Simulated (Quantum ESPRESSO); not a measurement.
# FeI2: orders under biaxial strain

How does biaxial strain change the magnetic state of FeI2?

Calculated with Quantum ESPRESSO 7.5; PBE; plane waves with GBRV 1.5 PBE potentials, no spin-orbit coupling.

Report form: the programs' logs are mostly left out.

The database entry behind the starting cell has ideal inner coordinates that were not refined, so it need not match the best structure at ambient conditions.

### Step 1. Starting point

Symmetry: P-3m1, No. 164, trigonal system. Conventional cell: a = 4.040 Å, b = 4.040 Å, c = 6.750 Å, α = 90.00°, β = 90.00°, γ = 120.00°. Nearest to Fe lie 6 I at 2.88 Å. I has 3 Fe at 2.88 Å nearest. Farther neighbours and most contacts between anions are not listed.

The cell comes from the Crystallography Open Database.

The settings of this session are cheaper than careful work needs (see the inputs), so it shows what such settings give, not the properties of the crystal.

### Step 2. Biaxial 0.94, ferro +

Lengths in the Cartesian xy plane scale by the factor; z is kept. Atoms keep their fractional places. Seeded atoms are those given a starting moment.

The input, pw.in:

```
&CONTROL
  calculation = 'scf'
  prefix = 'pwscf'
  outdir = './tmp'
  pseudo_dir = './pseudo'
  disk_io = 'nowf'
  tprnfor = .true.
  tstress = .true.
/
&SYSTEM
  ibrav = 0
  celldm(1) = 8
  nat = 3
  ntyp = 2
  ecutwfc = 40
  ecutrho = 280
  nbnd = 24
  occupations = 'smearing'
  smearing = 'fd'
  degauss = 0.00999582
  nspin = 2
  starting_magnetization(1) = 0.25
  starting_magnetization(2) = 0
/
&ELECTRONS
  conv_thr = 6d-09
  electron_maxstep = 150
  mixing_beta = 0.3
/
ATOMIC_SPECIES
Fe     55.8450 fe_pbe_v1.5.uspp.F.UPF
I     126.9045 i_pbe_v1.uspp.F.UPF
CELL_PARAMETERS alat
   0.8970529913599    0.0000000000000    0.0000000000000
  -0.4485264956799    0.7768706790604    0.0000000000000
   0.0000000000000    0.0000000000000    1.5944564176530
ATOMIC_POSITIONS crystal
Fe      0.0000000000    0.0000000000    0.0000000000
I       0.3333333333    0.6666666667    0.2500000000
I       0.6666666667    0.3333333333    0.7500000000
K_POINTS automatic
4 4 2 0 0 0
```

Command:

```
OMP_NUM_THREADS=1 mpirun -n 2 pw.x -nk 2 -in pw.in > pw.out
```

Elapsed: 14 s, on 2 MPI ranks of Intel Xeon 6975P-C (Granite Rapids), shared host; peak memory 0.29 GiB.

Spin moment in the atom's sphere by atom:

| atom | spin moment in the atom's sphere (μB) |
| --- | --- |
| Fe1 | 3.34 |
| I2 | 0.15 |
| I3 | 0.15 |

Read from the output:

| Quantity | Value |
| --- | --- |
| smearing term TS | 0.1762 eV |
| pressure | 3.936 GPa |
| magnetization | 3.882 μB |
| absolute magnetization | 3.916 μB |
| final state | ferromagnetic |

### Step 3. Biaxial 0.94, no spin polarisation

Edit pw.in of step 2 so:

```diff
@@ -16,3 +16,3 @@
   ecutrho = 280
-  nbnd = 24
+  nbnd = 22
   occupations = 'smearing'
@@ -20,5 +20,2 @@
   degauss = 0.00999582
-  nspin = 2
-  starting_magnetization(1) = 0.25
-  starting_magnetization(2) = 0
 /
```

Wall time 9.3 s (2 MPI ranks); peak memory 0.18 GiB; 18 s of CPU time.

Read from the output:

```
smearing term TS : 0.2663 eV
pressure         : -3.351 GPa
final state      : non-magnetic (no spin polarisation)
```

### Step 4. Biaxial 1.06, ferro +

Edit pw.in of step 3 so:

```diff
@@ -16,3 +16,3 @@
   ecutrho = 280
-  nbnd = 22
+  nbnd = 24
   occupations = 'smearing'
@@ -20,2 +20,5 @@
   degauss = 0.00999582
+  nspin = 2
+  starting_magnetization(1) = 0.25
+  starting_magnetization(2) = 0
 /
@@ -30,4 +33,4 @@
 CELL_PARAMETERS alat
-   0.8970529913599    0.0000000000000    0.0000000000000
-  -0.4485264956799    0.7768706790604    0.0000000000000
+   1.0115703945122    0.0000000000000    0.0000000000000
+  -0.5057851972561    0.8760456593670    0.0000000000000
    0.0000000000000    0.0000000000000    1.5944564176530
```

Run time: 21 s. Hardware: 2 MPI ranks; peak memory 0.37 GiB; 41 s of CPU time.

Read from the output:

```yaml
smearing_term_ts: 0.1962 eV
pressure: -3.742 GPa
magnetization: 3.996 μB
absolute_magnetization: 4.011 μB
final_state: ferromagnetic
largest_moment: 3.547 μB
```

### Step 5. All points

The runs not shown differ from these in the moved quantity alone.

States, by row:

| biaxial | ferro + | no spin polarisation |
| --- | --- | --- |
| 0.94 | ferromagnetic | non-magnetic |
| 0.96 | ferromagnetic | non-magnetic |
| 0.98 | ferromagnetic | non-magnetic |
| 1 | ferromagnetic | non-magnetic |
| 1.02 | ferromagnetic | non-magnetic |
| 1.04 | ferromagnetic | non-magnetic |
| 1.06 | ferromagnetic | non-magnetic |

Largest site moment, ferro + against biaxial:

| biaxial (factor) | largest site moment, ferro + (μB) |
| --- | --- |
| 0.9400 | 3.34 |
| 0.9600 | 3.40 |
| 0.9800 | 3.45 |
| 1.0000 | 3.48 |
| 1.0200 | 3.50 |
| 1.0400 | 3.53 |
| 1.0600 | 3.55 |

Table of energy less that of the parallel start, no spin polarisation by biaxial:

| biaxial (factor) | energy less that of the parallel start, no spin polarisation (meV a seeded atom) |
| --- | --- |
| 0.9400 | 883 |
| 0.9600 | 1018 |
| 0.9800 | 1147 |
| 1.0000 | 1270 |
| 1.0200 | 1384 |
| 1.0400 | 1490 |
| 1.0600 | 1588 |

Table of energy over the lowest by biaxial; values in meV an atom:

| biaxial (factor) | ferro + | no spin polarisation |
| --- | --- | --- |
| 0.9400 | 43.5 | 338 |
| 0.9600 | 13.9 | 353 |
| 0.9800 | 0.0718 | 382 |
| 1.0000 | 0 | 423 |
| 1.0200 | 11.8 | 473 |
| 1.0400 | 33.8 | 530 |
| 1.0600 | 64.2 | 593 |

### Step 6. Outcome

| Quantity | Value |
| --- | --- |
| moment, parallel start | 3.34 to 3.55 μB |
| states met from these starts | ferromagnetic |

The moment of the parallel start goes from 3.34 μB at 0.94 to 3.55 μB at 1.06. The net moment of the cell goes from 3.88 to 4.00 μB. The radius of the spheres follows the nearest distance, so part of the change of the site moments is the spheres'. Only a parallel start was run beside the spinless one, so opposed or spiral orders, which may lie lower, are not probed. Energies are free energies at an electronic temperature of 1580 K, which lowers moments and differences where the moments are itinerant. The smearing term is large for its width, so states at the Fermi level are partly filled: at this level the cell is a metal or has a gap of a few widths at most.

[Logs and program files are shortened in this print: banners, set-up blocks, solver, clock and traceback lines can be left out without a mark of their own.]

[Logs are printed without paths, hosts, clocks, repeated set-up lines and the standing remarks that a program may print on its own settings, such as how far it seeks lower states.]

[Hosts, paths, dates, database ids (printed as entryN), source tags and the programs' standing remarks are cut or masked in the printed files.]

[Where a cell is said to come from a database of computed structures, the database is the Materials Project.]
